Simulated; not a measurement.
# YbClO: which magnetic order is lowest, part 2 of 2

Does YbClO prefer parallel or opposed moments?

Plane-wave spin-polarised DFT; first run at PBEsol with U = 6 eV on Yb f; each input names its own settings.

So far, largest site moment (μB): step 2 (order 1, typed as ferro ++) 0.950; step 3 (order 2, typed as antiferro q=(0,0,1/2) +−+−) 0.950.

In doubt: couplings from runs with rigid moments are approximate, which bears on exchange couplings and what follows from them.

## Step 4: Order 3, typed as antiferro +−

Level of this step: PBEsol with U = 6 eV on Yb f; plane-wave spin-polarised DFT, collinear, default PAW files, self-consistent single point.

The density is converged from the given moments; the state reached depends on that start.

To compare like with like, the orbital state of the lowest run so far is carried over.

File input.yaml:

```yaml
crystal:
  lattice:
    - [1.9427879621, 1.1216691529, 9.2418421376]
    - [-1.9427879621, 1.1216691529, 9.2418421376]
    - [0.0, -2.2433383058, 9.2418421376]
  atoms:
    - { symbol: Yb, position: [0.386677, 0.386677, 0.386677], spin: 1.0 }
    - { symbol: Yb, position: [0.613323, 0.613323, 0.613323], spin: -1.0 }
    - { symbol: Cl, position: [0.111755, 0.111755, 0.111755] }
    - { symbol: Cl, position: [0.888245, 0.888245, 0.888245] }
    - { symbol: O, position: [0.304309, 0.304309, 0.304309] }
    - { symbol: O, position: [0.695691, 0.695691, 0.695691] }
magnetization:
  spin_polarized: true
kpoints:
  mp_grid: { grid: [10, 10, 10] }
hamiltonian:
  xc: pbesol
  hubbard:
    occupation_matrices:
      a0_more:
        matrix:
          - [0.997, 0.0, 0.0, 0.0, 0.0, 0.0, -0.0004]
          - [0.0, 0.9976, 0.0, 0.0, 0.0, 0.0, 0.0]
          - [0.0, 0.0, 0.9976, 0.0, 0.0, 0.0, 0.0]
          - [0.0, 0.0, 0.0, 0.9977, 0.0, 0.0, 0.0]
          - [0.0, 0.0, 0.0, 0.0, 0.9977, 0.0, 0.0]
          - [0.0, 0.0, 0.0, 0.0, 0.0, 0.9978, 0.0]
          - [-0.0004, 0.0, 0.0, 0.0, 0.0, 0.0, 0.9972]
      a0_less:
        matrix:
          - [0.476, 0.0, 0.0, 0.0, 0.0, 0.0, -0.464]
          - [0.0, 0.998, 0.0, 0.0, 0.0, 0.0, 0.0]
          - [0.0, 0.0, 0.998, 0.0, 0.0, 0.0, 0.0]
          - [0.0, 0.0, 0.0, 0.998, 0.0, 0.0, 0.0]
          - [0.0, 0.0, 0.0, 0.0, 0.998, 0.0, 0.0]
          - [0.0, 0.0, 0.0, 0.0, 0.0, 0.998, 0.0]
          - [-0.464, 0.0, 0.0, 0.0, 0.0, 0.0, 0.5855]
      a1_more:
        matrix:
          - [0.997, 0.0, 0.0, 0.0, 0.0, 0.0, -0.0004]
          - [0.0, 0.9976, 0.0, 0.0, 0.0, 0.0, 0.0]
          - [0.0, 0.0, 0.9976, 0.0, 0.0, 0.0, 0.0]
          - [0.0, 0.0, 0.0, 0.9977, 0.0, 0.0, 0.0]
          - [0.0, 0.0, 0.0, 0.0, 0.9977, 0.0, 0.0]
          - [0.0, 0.0, 0.0, 0.0, 0.0, 0.9978, 0.0]
          - [-0.0004, 0.0, 0.0, 0.0, 0.0, 0.0, 0.9972]
      a1_less:
        matrix:
          - [0.476, 0.0, 0.0, 0.0, 0.0, 0.0, -0.464]
          - [0.0, 0.998, 0.0, 0.0, 0.0, 0.0, 0.0]
          - [0.0, 0.0, 0.998, 0.0, 0.0, 0.0, 0.0]
          - [0.0, 0.0, 0.0, 0.998, 0.0, 0.0, 0.0]
          - [0.0, 0.0, 0.0, 0.0, 0.998, 0.0, 0.0]
          - [0.0, 0.0, 0.0, 0.0, 0.0, 0.998, 0.0]
          - [-0.464, 0.0, 0.0, 0.0, 0.0, 0.0, 0.5855]
    sites:
      - { site: 0, l: f, u_eff: 6.0, starting_ns: [{ spin: up, occupation_matrix: a0_more }, { spin: down, occupation_matrix: a0_less }] }
      - { site: 1, l: f, u_eff: 6.0, starting_ns: [{ spin: up, occupation_matrix: a1_less }, { spin: down, occupation_matrix: a1_more }] }
scf:
  occupations: { method: fermi_dirac, width: 0.05 }
  lower_state_search: "off"
checkpoint:
  write: ground.run
  compress: false
  write_wavefunctions: false
  write_every: 100000
```

The run is started by

```bash
dft run input.yaml --threads 8 --pin off --max-ram 15360MiB --backend cpu --events-out ev --progress --plain --runs-dir out
```

Numbers of over 12 decimals in the logs are rounded to 6 here.

Log:

```text
[...]
Crystal: 6 atoms, lattice volume = 120.837 Å³
Basis set: ecut = 420 eV, 2377 PW (Γ), FFT grids on a1−a3, a2−a3, a3
Bands: 46, of which v1, the nominal top of the filled ones, is band 37 counted from 1 (36 counted from 0)
Symmetry: 6 space group operations
[...]
k-points: 116 of 1000 (time reversal used)
[...]
Free energy (F): -30605.490136 eV
[...]
Internal energy: -30605.490132 eV  (E = F + TS)
E sigma→0 (E₀):  -30605.490134 eV
Entropy (-TS):   -0.000003 eV (-0.001 meV/atom)
Fermi energy:    7.112281 eV
[...]
--- Specified on-site occupations, and those of the state reported ---
  electrons in the specified blocks: 26.0682 specified, 26.0683 found
[...]
Occupation matrices written to <dir>
[key lines of the parts left out:]
SCF converged after 17 iterations
Magnetization: -0.0000 μB (37.0000 up, 37.0000 down)
```

The job ended after 26 s (8 threads of Arm Neoverse V2, shared host; peak memory 1.3 GiB; 3.4 min of CPU time).

Site moment by atom:

| atom | site moment (μB) |
| --- | --- |
| Yb1 | 0.951 |
| Yb2 | -0.951 |
| Cl3 | 0.007 |
| Cl4 | -0.007 |
| O5 | -0.009 |
| O6 | 0.009 |

The run ends antiferromagnetic, with moments up to 0.951 μB.

## Step 5: Run 4 (antiferro q=(1/2,1/2,1/2) +−+−)

To compare like with like, the orbital state of the lowest run so far is carried over.

The cell is doubled to 12 atoms to hold this order.

input.yaml: that of step 4 with these lines changed.

```diff
@@ -2,12 +2,18 @@
   lattice:
-    - [1.9427879621, 1.1216691529, 9.2418421376]
-    - [-1.9427879621, 1.1216691529, 9.2418421376]
-    - [0.0, -2.2433383058, 9.2418421376]
+    - [3.8855759242, 2.2433383058, 18.4836842752]
+    - [0.0, 2.2433383058, 18.4836842752]
+    - [1.9427879621, -1.1216691529, 18.4836842752]
   atoms:
-    - { symbol: Yb, position: [0.386677, 0.386677, 0.386677], spin: 1.0 }
-    - { symbol: Yb, position: [0.613323, 0.613323, 0.613323], spin: -1.0 }
-    - { symbol: Cl, position: [0.111755, 0.111755, 0.111755] }
-    - { symbol: Cl, position: [0.888245, 0.888245, 0.888245] }
-    - { symbol: O, position: [0.304309, 0.304309, 0.304309] }
-    - { symbol: O, position: [0.695691, 0.695691, 0.695691] }
+    - { symbol: Yb, position: [0.8066615, 0.386677, 0.386677], spin: 1.0 }
+    - { symbol: Yb, position: [0.3066615, 0.386677, 0.386677], spin: -1.0 }
+    - { symbol: Yb, position: [0.6933385, 0.613323, 0.613323], spin: 1.0 }
+    - { symbol: Yb, position: [0.1933385, 0.613323, 0.613323], spin: -1.0 }
+    - { symbol: Cl, position: [0.9441225, 0.111755, 0.111755] }
+    - { symbol: Cl, position: [0.4441225, 0.111755, 0.111755] }
+    - { symbol: Cl, position: [0.5558775, 0.888245, 0.888245] }
+    - { symbol: Cl, position: [0.0558775, 0.888245, 0.888245] }
+    - { symbol: O, position: [0.8478455, 0.304309, 0.304309] }
+    - { symbol: O, position: [0.3478455, 0.304309, 0.304309] }
+    - { symbol: O, position: [0.6521545, 0.695691, 0.695691] }
+    - { symbol: O, position: [0.1521545, 0.695691, 0.695691] }
 magnetization:
@@ -15,3 +21,3 @@
 kpoints:
-  mp_grid: { grid: [10, 10, 10] }
+  mp_grid: { grid: [5, 10, 10] }
 hamiltonian:
@@ -58,3 +64,5 @@
       - { site: 0, l: f, u_eff: 6.0, starting_ns: [{ spin: up, occupation_matrix: a0_more }, { spin: down, occupation_matrix: a0_less }] }
-      - { site: 1, l: f, u_eff: 6.0, starting_ns: [{ spin: up, occupation_matrix: a1_less }, { spin: down, occupation_matrix: a1_more }] }
+      - { site: 1, l: f, u_eff: 6.0, starting_ns: [{ spin: up, occupation_matrix: a0_less }, { spin: down, occupation_matrix: a0_more }] }
+      - { site: 2, l: f, u_eff: 6.0, starting_ns: [{ spin: up, occupation_matrix: a1_more }, { spin: down, occupation_matrix: a1_less }] }
+      - { site: 3, l: f, u_eff: 6.0, starting_ns: [{ spin: up, occupation_matrix: a1_less }, { spin: down, occupation_matrix: a1_more }] }
 scf:
```

Log:

```text
[...]
Crystal: 12 atoms, lattice volume = 241.674 Å³
Basis set: ecut = 420 eV, 4771 PW (Γ)
Bands: 92, of which v1, the nominal top of the filled ones, is band 74 counted from 1 (73 counted from 0)
Symmetry: 12 space group operations
[...]
k-points: 58 of 500
[...]
Starting moments: Σ|m| = 4 μB on 4 of 12 sites
[...]
Free energy (F): -61210.980319 eV
[...]
Internal energy: -61210.980312 eV  (E = F + TS)
E sigma→0 (E₀):  -61210.980316 eV
Entropy (-TS):   -0.000006 eV (-0.001 meV/atom)
Fermi energy:    7.112132 eV
[...]
--- Specified on-site occupations, and those of the state reported ---
  electrons in the specified blocks: 52.1364 specified, 52.1365 found
[...]
Occupation matrices written to <dir>
[key lines of the parts left out:]
SCF converged after 17 iterations
Magnetization: 0.0000 μB (74.0000 up, 74.0000 down)
```

Wall time 23 s (8 threads); peak memory 4 GiB; 2.9 min of CPU time.

The run ends antiferromagnetic, with moments up to 0.951 μB.

## Step 6: Run 5 (antiferro q=(0,1/2,1/2) +−+−)

To compare like with like, the orbital state of the lowest run so far is carried over.

The cell is doubled to 12 atoms to hold this order.

This run holds the same structure in another cell (a 19.020 → 9.510 Å, b 18.619 → 19.020 Å, β 11.8 → 20.6°, γ 11.8 → 23.6°).

input.yaml, the sections that differ from step 5:

```yaml
crystal:
  lattice:
    - [1.9427879621, 1.1216691529, 9.2418421376]
    - [-3.8855759242, 2.2433383058, 18.4836842752]
    - [-1.9427879621, -1.1216691529, 18.4836842752]
  atoms:
    - { symbol: Yb, position: [0.386677, 0.0, 0.386677], spin: 1.0 }
    - { symbol: Yb, position: [0.386677, 0.5, 0.386677], spin: -1.0 }
    - { symbol: Yb, position: [0.613323, 0.0, 0.613323], spin: 1.0 }
    - { symbol: Yb, position: [0.613323, 0.5, 0.613323], spin: -1.0 }
    - { symbol: Cl, position: [0.111755, 0.0, 0.111755] }
    - { symbol: Cl, position: [0.111755, 0.5, 0.111755] }
    - { symbol: Cl, position: [0.888245, 0.0, 0.888245] }
    - { symbol: Cl, position: [0.888245, 0.5, 0.888245] }
    - { symbol: O, position: [0.304309, 0.0, 0.304309] }
    - { symbol: O, position: [0.304309, 0.5, 0.304309] }
    - { symbol: O, position: [0.695691, 0.0, 0.695691] }
    - { symbol: O, position: [0.695691, 0.5, 0.695691] }
kpoints:
  mp_grid: { grid: [10, 5, 10] }
# magnetization, hamiltonian, scf, checkpoint: as in step 5
```

Log:

```text
[...]
Crystal: 12 atoms, lattice volume = 241.674 Å³
Basis set: ecut = 420 eV, 4709 PW (Γ)
Bands: 92, of which v1, the nominal top of the filled ones, is band 74 counted from 1 (73 counted from 0)
Symmetry: 4 space group operations
[...]
k-points: 156 of 500
[...]
Starting moments: Σ|m| = 4 μB on 4 of 12 sites
[...]
Free energy (F): -61210.979595 eV
[...]
Internal energy: -61210.979589 eV  (E = F + TS)
E sigma→0 (E₀):  -61210.979592 eV
Entropy (-TS):   -0.000006 eV (-0.001 meV/atom)
Fermi energy:    7.112026 eV
[...]
--- Specified on-site occupations, and those of the state reported ---
  electrons in the specified blocks: 52.1364 specified, 52.1353 found
[...]
Occupation matrices written to <dir>
[key lines of the parts left out:]
SCF converged after 17 iterations
Magnetization: 0.0000 μB (74.0000 up, 74.0000 down)
```

Wall time 53 s (8 threads); peak memory 5.7 GiB; 7 min of CPU time.

The run ends antiferromagnetic, with moments up to 0.950 μB, 0.0958 meV an atom above the first run in free energy.

## Step 7: Start 6: antiferro q=(0,1/2,1/2) +−−+

To compare like with like, the orbital state of the lowest run so far is carried over.

This order needs a doubled cell of 12 atoms.

input.yaml: that of step 6 with these lines changed.

```diff
@@ -8,4 +8,4 @@
     - { symbol: Yb, position: [0.386677, 0.5, 0.386677], spin: -1.0 }
-    - { symbol: Yb, position: [0.613323, 0.0, 0.613323], spin: 1.0 }
-    - { symbol: Yb, position: [0.613323, 0.5, 0.613323], spin: -1.0 }
+    - { symbol: Yb, position: [0.613323, 0.0, 0.613323], spin: -1.0 }
+    - { symbol: Yb, position: [0.613323, 0.5, 0.613323], spin: 1.0 }
     - { symbol: Cl, position: [0.111755, 0.0, 0.111755] }
@@ -65,4 +65,4 @@
       - { site: 1, l: f, u_eff: 6.0, starting_ns: [{ spin: up, occupation_matrix: a0_less }, { spin: down, occupation_matrix: a0_more }] }
-      - { site: 2, l: f, u_eff: 6.0, starting_ns: [{ spin: up, occupation_matrix: a1_more }, { spin: down, occupation_matrix: a1_less }] }
-      - { site: 3, l: f, u_eff: 6.0, starting_ns: [{ spin: up, occupation_matrix: a1_less }, { spin: down, occupation_matrix: a1_more }] }
+      - { site: 2, l: f, u_eff: 6.0, starting_ns: [{ spin: up, occupation_matrix: a1_less }, { spin: down, occupation_matrix: a1_more }] }
+      - { site: 3, l: f, u_eff: 6.0, starting_ns: [{ spin: up, occupation_matrix: a1_more }, { spin: down, occupation_matrix: a1_less }] }
 scf:
```

Log:

```text
[...]
Crystal: 12 atoms, lattice volume = 241.674 Å³
Basis set: ecut = 420 eV, 4709 PW (Γ)
Bands: 92, of which v1, the nominal top of the filled ones, is band 74 counted from 1 (73 counted from 0)
Symmetry: 4 space group operations
[...]
k-points: 156 of 500
[...]
Starting moments: Σ|m| = 4 μB on 4 of 12 sites
[...]
Free energy (F): -61210.979558 eV
[...]
Internal energy: -61210.979552 eV  (E = F + TS)
E sigma→0 (E₀):  -61210.979555 eV
Entropy (-TS):   -0.000006 eV (-0.001 meV/atom)
Fermi energy:    7.111789 eV
[...]
--- Specified on-site occupations, and those of the state reported ---
  electrons in the specified blocks: 52.1364 specified, 52.1353 found
[...]
Occupation matrices written to <dir>
[key lines of the parts left out:]
SCF converged after 18 iterations
Magnetization: 0.0000 μB (74.0000 up, 74.0000 down)
```

Wall time 58 s (8 threads); peak memory 5.7 GiB; 7.6 min of CPU time.

The run ends antiferromagnetic, with moments up to 0.950 μB, 0.0989 meV an atom above the first run in free energy.

## Step 8: Energies of the orders

Lowest of the starts tried; no proof of the ground state. Ranking, by row:

| typed order | final state | order kept | energy over the lowest (meV an atom) | energy (meV a magnetic atom) | largest moment (μB) | net moment (μB a cell) | atoms |
| --- | --- | --- | --- | --- | --- | --- | --- |
| ferro ++ | ferromagnetic | yes | 0 | 0 | 0.95 | 2 | 6 |
| antiferro q=(1/2,1/2,1/2) +-+- | antiferromagnetic | yes | 0.035 | 0.106 | 0.951 | 0 | 12 |
| antiferro +- | antiferromagnetic | yes | 0.039 | 0.118 | 0.951 | 0 | 6 |
| antiferro q=(0,1/2,1/2) +-+- | antiferromagnetic | yes | 0.096 | 0.287 | 0.95 | 0 | 12 |
| antiferro q=(0,1/2,1/2) +--+ | antiferromagnetic | yes | 0.099 | 0.297 | 0.95 | 0 | 12 |
| antiferro q=(0,0,1/2) +-+- | antiferromagnetic | yes | 0.106 | 0.319 | 0.95 | 0 | 12 |

## Step 9: Against a Heisenberg model

Couplings from a run on the lowest state (rigid moments), the nearest shells, then any above a tenth of the largest J:

| pair | distance (Å) | mean J (meV) | range within the shell (meV) |
| --- | --- | --- | --- |
| Yb–Yb | 3.71 | -0.00826 | 0 |
| Yb–Yb | 3.89 | 0.0138 | 0 |
| Yb–Yb | 5.37 | 0.00351 | 0 |
| Yb–Yb | 6.28 | -0.00249 | 0 |
| Yb–Yb | 6.63 | 1.8e-4 | 0 |
| Yb–Yb | 6.73 | -7.7e-4 | 0 |
| Yb–Yb | 7.39 | -7.7e-4 | 0 |
| Yb–Yb | 7.77 | -2.3e-4 | 0 |

With E = −Σ J e·e over ordered pairs, summed pair by pair out to 11.60 Å, the orders cost (meV a magnetic atom):

| typed order | self-consistent | from the couplings |
| --- | --- | --- |
| ferro ++ | 0.0 | 0.0 |
| antiferro q=(1/2,1/2,1/2) +-+- | 0.1 | 0.0 |
| antiferro +- | 0.1 | -0.1 |
| antiferro q=(0,1/2,1/2) +-+- | 0.3 | 0.1 |
| antiferro q=(0,1/2,1/2) +--+ | 0.3 | 0.1 |
| antiferro q=(0,0,1/2) +-+- | 0.3 | 0.1 |

## Step 10: Results

```json
{"lowest state found": "ferromagnetic (typed ferro ++)", "largest site moment in that state": "0.950 μB", "net moment a cell in that state": "2 μB", "next state": "antiferromagnetic, 0.106 meV a magnetic atom higher"}
```

**Reading.** Of the runs that finished, the ferromagnetic state from the start «ferro ++» lies lowest, with moments up to 0.950 μB, 0.11 meV a magnetic atom below the next, an antiferromagnetic state. The two lowest states lie so close that the mesh, the functional or spin–orbit coupling could swap them. The moments on Yb change by no more than 1 % between the orders, so they keep their size. A coupling run on the lowest state with moments reads a negative rotation (-0.10 meV a cell at q = (0.00, 0.00, 0.00) of its cell, a point of a coarse mesh), so another order, collinear or not, may lie lower; for orders in the ranking the self-consistent energies outweigh this reading. The couplings rank the orders otherwise than the self-consistent runs; why was not tested.

To bear in mind: Only 6 distinct end states were reached, which is no proof of the ground state: further patterns and wavevectors are not in the ranking. Computed site moments are spin alone, and a bulk measurement is set against the net moment of the parallel state; measured ones hold the orbital part as well. The cell is a computed entry of a database, at its computed volume; whether it is the phase that this substance takes at low temperature was not checked, so the results belong to this structure alone. Compounds of Ce, Sm and Yb can be of mixed valence; a U then imposes a local moment that the real crystal need not have. Open f shells have many stationary orbital fillings and no spin–orbit coupling acts here, so the state need not be the lowest and spin-only moments miss the orbital part.

Calculation against experiment:

| quantity | measured | PBEsol with U = 6 eV on Yb f |
| --- | --- | --- |
| moment (net of the parallel state, a Yb) (μB) | 1.7 | 1.00 (-41.2 %) |

Measured values from arxiv:2410.18522 (2024).

How well it matches: The moment is off by -41.2 %. No cell relaxation is part of this session.

[Logs and program files are shortened in this print: banners, set-up blocks, solver, clock and traceback lines can be left out without a mark of their own.]

[Logs are printed without paths, hosts, clocks, repeated set-up lines and the standing remarks that a program may print on its own settings, such as how far it seeks lower states.]

[Hosts, paths, dates, database ids (printed as entryN), source tags and the programs' standing remarks are cut or masked in the printed files.]

[Where a cell is said to come from a database of computed structures, the database is the Materials Project.]
